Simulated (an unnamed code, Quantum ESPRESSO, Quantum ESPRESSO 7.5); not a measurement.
## Charging Ba(110), 5 layers

How does the Fermi level of Ba(110), 5 layers move as charge is added against a counter-electrode?

Main program and level: Quantum ESPRESSO 7.5; plane-wave DFT, PBE, GBRV ultrasoft pseudopotentials (geometry by the unnamed code with PAW datasets; geometry under PBE).

**What experiment says.**

For Ba (polycrystalline sample, no single face), “Anisotropic work function of elemental crystals” (2019, arxiv:1902.07811) quotes earlier work: work function, loosely compared (polycrystalline sample, no single face) 2.53 eV.

**1. The starting structure**

The cell holds 5 atoms: 5 Ba. Cell: a = 4.347 Å, b = 4.347 Å, c = 29.199 Å, α = 90.0°, β = 90.0°, γ = 70.5°. It derives from Ba. Vacuum lies along c.

**2. Geometry from the unnamed code**

A relaxation in the unnamed code fixes the structure of this slab for the runs on it.

input.yaml reads:

```yaml
crystal:
  lattice:
    - [3.5496760416, -2.51, 0.0]
    - [3.5496760416, 2.51, 0.0]
    - [0.0, 0.0, 29.1987041662]
  atoms:
    - { symbol: Ba, position: [0.0, 0.0, 0.256860714] }
    - { symbol: Ba, position: [0.5, 0.5, 0.378430357] }
    - { symbol: Ba, position: [0.0, 0.0, 0.5] }
    - { symbol: Ba, position: [0.5, 0.5, 0.621569643] }
    - { symbol: Ba, position: [0.0, 0.0, 0.743139286] }
kpoints:
  mp_grid: { grid: [8, 8, 1] }
hamiltonian:
  xc: pbe
scf:
  occupations: { method: fermi_dirac, width: 0.1 }
  convergence: { dr2_threshold: 1.0e-08 }
efield:
  axis: 3
  dipole_correction: true
  ramp_position: 0.97
  ramp_width: 0.04
relax:
  f_tol: 0.01
  constraints: [{ sites: [0, 1, 2] }]
output:
  write_potential: true
  write_density: true
  volumetric_format: npy
```

On the command line:

```sh
dft run input.yaml --threads 4 --pin off --max-ram 8192MiB --backend cpu --events-out ev --progress --plain --runs-dir out
```

Numbers of over 12 decimals in the logs are rounded to 6 here.

The program printed:

```text
Engine: dft, aarch64-unknown-linux-gnu
Pseudopotentials: kind: paw
Pseudopotential: Ba, paw, valence charge 10, recommended cutoff 420 eV (normal), Ba.paw
Functional definition: PBE
  parameter kappa = 0.804
  parameter beta = 0.066725
  exchange = pbe_x(kappa = kappa, mu = beta*pi^2/3)
  correlation = pbe_c(beta = beta)
Crystal: 5 atoms, lattice volume = 520.303 Å³
Basis set: ecut = 420 eV, 10199 PW (Γ), exchange–correlation on 60×60×400 points (8 copies of the dense FFT grid, shifted against one another)
Bands: 30, of which v1, the nominal top of the filled ones, is band 25 counted from 1 (24 counted from 0)
Symmetry: 4 space group operations
k-points: 21 of 64
Non-local potential: Ba, projectors of the file, l = 0: 3, l = 1: 2, l = 2: 2, l = 3: 2
PAW form: soft (Blöchl's): semilocal exchange-correlation on the pseudo side does not see the compensation charge
PAW one-centre angular grid: Ba, 194 points (default); XC on 64 Gauss nodes
Initial density: superposition of atomic densities (neutral atoms: chi_scale 0, normalization atom), corrected by the library's trained network
Initial wavefunctions: pseudopotential atomic-orbital guess
Functional: x = pbe(κ = 0.804, μ = 0.219515), c = pbe(β = 0.066725)
SCF iter   1: F=—  HF=-29747.112229 eV  |F-HF|=—  |Δ(HF+E_count)|=         —  Δρ=1.01e-3  dr2=2.76e-2  ethr=1.77e-3  p=0.004 e·Å  D=1.40e-3 V/Å  ΔV_dip=-0.04 eV  dr2_dipole=1.83e-2  V_vac-E_F(+/−)=2.57/2.61 eV  ⟨swp⟩=14.4  Hψ=9652  notcnv=0
efield: sawtooth ramp at fractional position 0.9700 (set: `efield.ramp_position`, or a place that a band, a saddle search or an elastic batch's reference lends), width 0.0400; the density the first Hamiltonian is built on has a dipole p = 0.004 e·Å; the dipole correction subtracts the counter field D = 1.40e-3 V/Å, which shifts the + side's vacuum level by -0.04 eV against the − side's; the planar-averaged density in the ramp window peaks in size at 8.6e-5 e/Å³
automatic band count: the SCF goes on with 35 bands, as 30 were too few: the levels above may hold too much charge
preconditioner: auto → LDOS  [metal: Δε(μ)=0.021 eV  Ē_g=1.540 eV  σ=0.100 eV  W_gap=0.05  n_scr=62 (ndim 8)  ℏωp=5.1 eV  f_vac=0.336  D(μ)=6.92/eV (n_scr^D=26)  β→1.0]
SCF iter   2: F=—  HF=-29747.113048 eV  |F-HF|=—  |Δ(HF+E_count)|=   8.19e-4  Δρ=3.68e-4  dr2=2.78e-3  ethr=5.52e-5  p=-0.000 e·Å  D=-4.19e-5 V/Å  ΔV_dip=0.00 eV  dr2_dipole=1.68e-4  V_vac-E_F(+/−)=2.51/2.51 eV  ⟨swp⟩=2.3  Hψ=1382  notcnv=0
SCF iter   3: F=—  HF=-29747.113348 eV  |F-HF|=—  |Δ(HF+E_count)|=   2.99e-4  Δρ=1.61e-4  dr2=5.50e-4  ethr=5.56e-6  p=0.000 e·Å  D=5.69e-5 V/Å  ΔV_dip=-0.00 eV  dr2_dipole=5.66e-6  V_vac-E_F(+/−)=2.47/2.47 eV  ⟨swp⟩=2.2  Hψ=1106  notcnv=0
SCF iter   4: F=—  HF=-29747.113352 eV  |F-HF|=—  |Δ(HF+E_count)|=   4.30e-6  Δρ=6.58e-5  dr2=1.21e-4  ethr=1.10e-6  p=0.000 e·Å  D=2.78e-5 V/Å  ΔV_dip=-0.00 eV  dr2_dipole=6.61e-9  V_vac-E_F(+/−)=2.45/2.45 eV  ⟨swp⟩=2.1  Hψ=1207  notcnv=0
SCF iter   5: F=—  HF=-29747.113348 eV  |F-HF|=—  |Δ(HF+E_count)|=   4.33e-6  Δρ=1.40e-5  dr2=2.55e-6  ethr=2.43e-7  p=0.000 e·Å  D=3.50e-5 V/Å  ΔV_dip=-0.00 eV  dr2_dipole=8.07e-10  V_vac-E_F(+/−)=2.44/2.44 eV  ⟨swp⟩=2.1  Hψ=1156  notcnv=0
SCF iter   6: F=—  HF=-29747.113233 eV  |F-HF|=—  |Δ(HF+E_count)|=   1.14e-4  Δρ=5.09e-6  dr2=7.13e-7  ethr=5.09e-9  p=0.000 e·Å  D=3.50e-5 V/Å  ΔV_dip=-0.00 eV  dr2_dipole=1.92e-10  V_vac-E_F(+/−)=2.44/2.44 eV  ⟨swp⟩=2.6  Hψ=1334  notcnv=0
SCF iter   7: F=—  HF=-29747.113233 eV  |F-HF|=—  |Δ(HF+E_count)|=   1.33e-7  Δρ=1.69e-6  dr2=4.60e-8  ethr=1.43e-9  p=0.000 e·Å  D=3.54e-5 V/Å  ΔV_dip=-0.00 eV  dr2_dipole=2.24e-10  V_vac-E_F(+/−)=2.44/2.44 eV  ⟨swp⟩=2.1  Hψ=883  notcnv=0
SCF iter   8: F=-29747.113233 eV  HF=-29747.113233 eV  |F-HF|=2.19e-9  |Δ(HF+E_count)|=   1.46e-9  Δρ=5.17e-7  dr2=3.91e-9  ethr=2.00e-11  p=0.000 e·Å  D=3.53e-5 V/Å  ΔV_dip=-0.00 eV  dr2_dipole=4.91e-11  V_vac-E_F(+/−)=2.44/2.44 eV  ⟨swp⟩=9.7  Hψ=5344  notcnv=0
WARN: efield: at this solve's end the planar-averaged density reaches 2.06e-5 e/Å³ inside the ramp window [0.9358, 0.0442] (bound 1e-5 e/Å³); the window's nearer edge stands 5.62 Å from this solve's nearest atom along the axis. Its work functions, free energy, forces, stress, dipole, levels and responses can be off, and this figure does not tell by how much. A short vacuum, a low `basis.ecutwfc` or `basis.ecutrho_ratio` and negative occupations (`scf.occupations.method`) can put density there. See the manual's quickstart, § The vacuum guard
SCF 1 converged in 8 iterations: F = -29747.113233 eV  dr2 = 3.91e-9
  greatest PAW one-centre occupation: 0.959 electrons in one spin orbital (limit 2), on the Ba atom at site 0 (counted from 0), in its partial waves of l = 0
relax step   1: F+E_penalty+E_count = -29747.11323342 eV  Δ(F+E_penalty+E_count) = +0.000e0 eV  max|allowed force component| = 6.272e-2 eV/Å  Δτ_max = 0.0000 Å  (8 SCF iters, accepted)
Bands: 35, of which v1, the nominal top of the filled ones, is band 25 counted from 1 (24 counted from 0)
Initial density: handed on by an earlier stage of this run
Initial wavefunctions: those handed on with the density
iter 1 solved again at ethr=9.61e-6 eV; its pass at ethr=3.10e-3 eV (dr2=4.81e-3 eV) is discarded
SCF iter   1: F=—  HF=-29747.115150 eV  |F-HF|=—  |Δ(HF+E_count)|=         —  Δρ=2.57e-4  dr2=8.00e-3  ethr=9.61e-6  p=0.000 e·Å  D=3.53e-5 V/Å  ΔV_dip=-0.00 eV  dr2_dipole=1.48e-3  V_vac-E_F(+/−)=2.44/2.44 eV  ⟨swp⟩=2.0  Hψ=2221  notcnv=0
efield: sawtooth ramp at fractional position 0.9700 (set: `efield.ramp_position`, or a place that a band, a saddle search or an elastic batch's reference lends), width 0.0400; the density the first Hamiltonian is built on has a dipole p = 0.000 e·Å; the dipole correction subtracts the counter field D = 3.53e-5 V/Å, which shifts the + side's vacuum level by -0.00 eV against the − side's; the planar-averaged density in the ramp window peaks in size at 2.1e-5 e/Å³
eigensolver tolerance schedule calibrated: the retry pair's looser diagonalisation under-reported the residual by θ = 0.40 (0.16/decade); ethr = c·dr2/N_el runs at the constant in force after the calibration composes with the one it found (an armed cap, an earlier calibration), c = 3.9e-2
preconditioner: auto → LDOS  [metal: Δε(μ)=0.014 eV  Ē_g=1.539 eV  σ=0.100 eV  W_gap=0.04  n_scr=62 (ndim 8)  ℏωp=5.1 eV  f_vac=0.338  D(μ)=6.90/eV (n_scr^D=26)  β→1.0]
[...]
SCF iter   7: F=-29747.114594 eV  HF=-29747.114594 eV  |F-HF|=2.50e-9  |Δ(HF+E_count)|=   2.91e-9  Δρ=3.38e-7  dr2=1.96e-9  ethr=7.89e-12  p=0.000 e·Å  D=1.22e-4 V/Å  ΔV_dip=-0.00 eV  dr2_dipole=1.79e-10  V_vac-E_F(+/−)=2.44/2.44 eV  ⟨swp⟩=9.6  Hψ=4930  notcnv=0
WARN: efield: at this solve's end the planar-averaged density reaches 1.97e-5 e/Å³ inside the ramp window [0.9358, 0.0442] (bound 1e-5 e/Å³); the window's nearer edge stands 5.65 Å from this solve's nearest atom along the axis. Its work functions, free energy, forces, stress, dipole, levels and responses can be off, and this figure does not tell by how much. A short vacuum, a low `basis.ecutwfc` or `basis.ecutrho_ratio` and negative occupations (`scf.occupations.method`) can put density there. See the manual's quickstart, § The vacuum guard
SCF 2 converged in 7 iterations: F = -29747.114594 eV  dr2 = 1.96e-9
  greatest PAW one-centre occupation: 0.959 electrons in one spin orbital (limit 2), on the Ba atom at site 4 (counted from 0), in its partial waves of l = 0
relax step   2: F+E_penalty+E_count = -29747.11459446 eV  Δ(F+E_penalty+E_count) = -1.361e-3 eV  max|allowed force component| = 3.792e-2 eV/Å  Δτ_max = 0.0224 Å  (7 SCF iters, accepted)
SCF iter   1: F=—  HF=-29747.116432 eV  |F-HF|=—  |Δ(HF+E_count)|=         —  Δρ=4.43e-4  dr2=1.71e-2  ethr=6.72e-4  p=0.000 e·Å  D=1.22e-4 V/Å  ΔV_dip=-0.00 eV  dr2_dipole=3.98e-4  V_vac-E_F(+/−)=2.44/2.44 eV  ⟨swp⟩=4.1  Hψ=1704  notcnv=0
efield: sawtooth ramp at fractional position 0.9700 (set: `efield.ramp_position`, or a place that a band, a saddle search or an elastic batch's reference lends), width 0.0400; the density the first Hamiltonian is built on has a dipole p = 0.000 e·Å; the dipole correction subtracts the counter field D = 1.22e-4 V/Å, which shifts the + side's vacuum level by -0.00 eV against the − side's; the planar-averaged density in the ramp window peaks in size at 2.0e-5 e/Å³
preconditioner: auto → LDOS  [metal: Δε(μ)=0.007 eV  Ē_g=1.542 eV  σ=0.100 eV  W_gap=0.02  n_scr=62 (ndim 8)  ℏωp=5.1 eV  f_vac=0.341  D(μ)=6.85/eV (n_scr^D=18)  β→1.0]
SCF iter   2: F=—  HF=-29747.115597 eV  |F-HF|=—  |Δ(HF+E_count)|=   8.35e-4  Δρ=1.53e-4  dr2=6.17e-3  ethr=3.43e-5  p=0.005 e·Å  D=1.67e-3 V/Å  ΔV_dip=-0.05 eV  dr2_dipole=6.88e-3  V_vac-E_F(+/−)=2.39/2.44 eV  ⟨swp⟩=1.0  Hψ=903  notcnv=0
SCF iter   3: F=—  HF=-29747.115569 eV  |F-HF|=—  |Δ(HF+E_count)|=   2.86e-5  Δρ=4.13e-5  dr2=3.31e-4  ethr=1.23e-5  p=0.002 e·Å  D=8.36e-4 V/Å  ΔV_dip=-0.02 eV  dr2_dipole=3.58e-4  V_vac-E_F(+/−)=2.42/2.44 eV  ⟨swp⟩=1.0  Hψ=735  notcnv=0
SCF iter   4: F=—  HF=-29747.115582 eV  |F-HF|=—  |Δ(HF+E_count)|=   1.30e-5  Δρ=3.36e-5  dr2=4.10e-5  ethr=6.61e-7  p=0.001 e·Å  D=4.62e-4 V/Å  ΔV_dip=-0.01 eV  dr2_dipole=3.76e-6  V_vac-E_F(+/−)=2.43/2.44 eV  ⟨swp⟩=2.0  Hψ=908  notcnv=0
SCF iter   5: F=—  HF=-29747.115583 eV  |F-HF|=—  |Δ(HF+E_count)|=   1.54e-6  Δρ=6.26e-6  dr2=1.16e-6  ethr=8.20e-8  p=0.001 e·Å  D=4.02e-4 V/Å  ΔV_dip=-0.01 eV  dr2_dipole=2.70e-9  V_vac-E_F(+/−)=2.43/2.44 eV  ⟨swp⟩=2.0  Hψ=1117  notcnv=0
SCF iter   6: F=—  HF=-29747.115468 eV  |F-HF|=—  |Δ(HF+E_count)|=   1.16e-4  Δρ=2.79e-6  dr2=1.79e-7  ethr=2.31e-9  p=0.001 e·Å  D=3.10e-4 V/Å  ΔV_dip=-0.01 eV  dr2_dipole=6.87e-8  V_vac-E_F(+/−)=2.43/2.44 eV  ⟨swp⟩=2.3  Hψ=1294  notcnv=0
SCF iter   7: F=-29747.115468 eV  HF=-29747.115468 eV  |F-HF|=8.61e-9  |Δ(HF+E_count)|=   2.64e-8  Δρ=7.21e-7  dr2=9.15e-9  ethr=2.00e-11  p=0.001 e·Å  D=2.75e-4 V/Å  ΔV_dip=-0.01 eV  dr2_dipole=4.05e-9  V_vac-E_F(+/−)=2.43/2.44 eV  ⟨swp⟩=8.6  Hψ=5825  notcnv=0
WARN: efield: at this solve's end the planar-averaged density reaches 1.80e-5 e/Å³ inside the ramp window [0.9358, 0.0442] (bound 1e-5 e/Å³); the window's nearer edge stands 5.69 Å from this solve's nearest atom along the axis. Its work functions, free energy, forces, stress, dipole, levels and responses can be off, and this figure does not tell by how much. A short vacuum, a low `basis.ecutwfc` or `basis.ecutrho_ratio` and negative occupations (`scf.occupations.method`) can put density there. See the manual's quickstart, § The vacuum guard
SCF 3 converged in 7 iterations: F = -29747.115468 eV  dr2 = 9.15e-9
relax step   3: F+E_penalty+E_count = -29747.11546771 eV  Δ(F+E_penalty+E_count) = -8.732e-4 eV  max|allowed force component| = 2.584e-3 eV/Å  Δτ_max = 0.0478 Å  (7 SCF iters, accepted)
NSCF: frozen V_eff on 21 k-points
the band table was solved once a step of the walk had ended and its energy, with any forces and stress, was formed, with the checks that follow a solve (3690 applications of the Hamiltonian). They found nothing against the state; the energy, forces and stress were not computed again (output.eigenvalues in the input reference)
WARN: The output density's exchange-correlation potential varies sharply where the density is thin. Do not read a vacuum level from v_tot or v_xc, or from such a field of the output density. On a cell that repeats whose density bears no net charge and no dipole along the vacuum's axis use v_es (v_loc + v_h of the components); under efield.dipole_correction with no amplitude use v_es + v_field, which holds any externa [...]
SCF converged after 7 iterations
Free energy (F): -29747.115468 eV
Harris-Foulkes:  -29747.115468 eV  (|F-HF|=8.61e-9)
Internal energy: -29746.873644 eV  (E = F + TS)
E sigma→0 (E₀):  -29746.994556 eV
Entropy (-TS):   -0.241824 eV (-48.365 meV/atom)
Fermi energy:    2.681076 eV
Dipole field:    D = 0.000328 V/Å  (p = 0.000943 e·Å, saw-weighted, corrected)
Work function:   Φ+ = 2.4300 eV   Φ− = 2.4398 eV
Levels:          The Fermi level and band energies are counted from a zero that moves with the ramp; work functions are not
Vacuum region:   at the solve's end the planar-averaged density reaches 1.80e-5 e/Å³ inside the ramp window [0.9358, 0.0442] (bound 1e-5 e/Å³)
--- Per-component energies (eV) ---
  E_band       = -588.221727
  E_kinetic    = 831.016546
  E_local      = -11927.278848  (includes V_loc(G=0)·N_el)
  E_nonlocal   = 285.439989
  E_hartree    = 5533.946400
  E_xc         = -831.517635
  E_vxc        = -666.477873  (∫ρ·V_xc dr)
  E_paw        = -26129.103563  (= ΣΔE_a)
  E_vpaw       = -178.811331  (= ΣTr[D̂ρ^β])
  E_aug_tail   = -0.000009  (compensation charges beyond the density's cutoff)
  E_efield     = 0.000000  (sawtooth field / dipole correction)
  E_vefield    = -0.004591  (∫n·V_field dr)
  E_ewald      = 2490.623475
  E_smearing   = -0.241824  (= −TS)
  E_closure    = -0.000000  (closes the sum)
  Σ components = -29747.115468   (vs F -29747.115468, Δ=0.00e0)
--- Forces (eV/Å), atoms counted from 1 ---
  atom   1  Ba     0.00000000     0.00000000     0.05497243
  atom   2  Ba     0.00000000     0.00000000    -0.06247681
  atom   3  Ba     0.00000000     0.00000000     0.00810659
  atom   4  Ba     0.00000000     0.00000000    -0.00258372
  atom   5  Ba     0.00000000     0.00000000     0.00194936
  max |Σ_I F_I| component: 3.22e-5 eV/Å
--- Band table (eV; the first three rows and the last of 21) ---
  k-point 0: bands = [... 21 lower, 0.3451, 0.8166, 1.3406, 1.6842, 3.1082, 3.1106, 3.3696, 3.4540, ... 6 higher]
  k-point 1: bands = [... 21 lower, 0.5477, 1.0103, 1.5366, 1.8951, 3.1388, 3.1413, 3.3614, 3.4213, ... 6 higher]
  k-point 2: bands = [... 21 lower, 1.0638, 1.4647, 1.9554, 2.3698, 3.0752, 3.1678, 3.2195, 3.2988, ... 6 higher]
  k-point 20: bands = [... 21 lower, 2.1122, 2.1759, 2.2085, 2.3269, 2.3570, 2.4490, 2.8653, 3.4191, ... 6 higher]
--- Relaxed structure (3 steps of the walk, 3 accepted, 0 SCFs on fresh bases) ---
  F+E_penalty+E_count = -29747.11546771 eV   max|allowed force component| = 2.584e-3 eV/Å
  atoms:
    - { symbol: Ba, position: [0.0, 0.0, 0.256860714] }
    - { symbol: Ba, position: [0.5, 0.5, 0.378430357] }
    - { symbol: Ba, position: [0.0, 0.0, 0.5] }
    - { symbol: Ba, position: [0.5, 0.5, 0.621933] }
    - { symbol: Ba, position: [0.0, 0.0, 0.740734] }
```

Run time: 23 s. Hardware: 4 threads of Arm Neoverse V2, shared host; peak memory 0.95 GiB.

Relaxation path:

| step | energy less that of the first step (eV) | largest force component (eV/Å) |
| --- | --- | --- |
| 1 | 0.0000 | 0.0627 |
| 2 | -0.0014 | 0.0379 |
| 3 | -0.0022 | 0.0026 |

Forces are held to the 4 operations that the run works with; a distortion that breaks them can't arise in this run.

The atoms that moved most (Å):

| atom | dx | dy | dz | length |
| --- | --- | --- | --- | --- |
| Ba5 | 0.000 | 0.000 | -0.070 | 0.070 |
| Ba4 | 0.000 | 0.000 | 0.011 | 0.011 |

Final coordinates:

```xyz
5
Lattice="3.5497 -2.5100 0.0000 3.5497 2.5100 0.0000 0.0000 0.0000 29.1987" Properties=species:S:1:pos:R:3
Ba    0.0000    0.0000    7.5000
Ba    3.5497    0.0000   11.0497
Ba    0.0000    0.0000   14.5994
Ba    3.5497    0.0000   18.1596
Ba    0.0000    0.0000   21.6285
```

 Held were the atoms numbered 1, 2 and 3; the forces quoted are those on the free ones.

Read from the output:

```
free energy                     : -29747.1155 eV
energy at zero smearing         : -29746.9946 eV
smearing term TS                : 0.2418 eV
Fermi energy                    : 2.681 eV
symmetry operations             : 4
work function of the upper face : 2.430 eV
work function of the lower face : 2.440 eV
dipole along the normal         : 9.43e-4 e·Å
```

(Part 1 of 6 ends here.)

[Logs are printed without paths, hosts, clocks, repeated set-up lines and the standing remarks that a program may print on its own settings, such as how far it seeks lower states.]

[Hosts, paths, dates, database ids (printed as entryN), source tags and the programs' standing remarks are cut or masked in the printed files.]

[Maps of the electrostatic potential energy from the unnamed code leave out the sawtooth potential of an applied field or a dipole correction, so their vacuum need not be flat; planar profiles and work functions include it.]
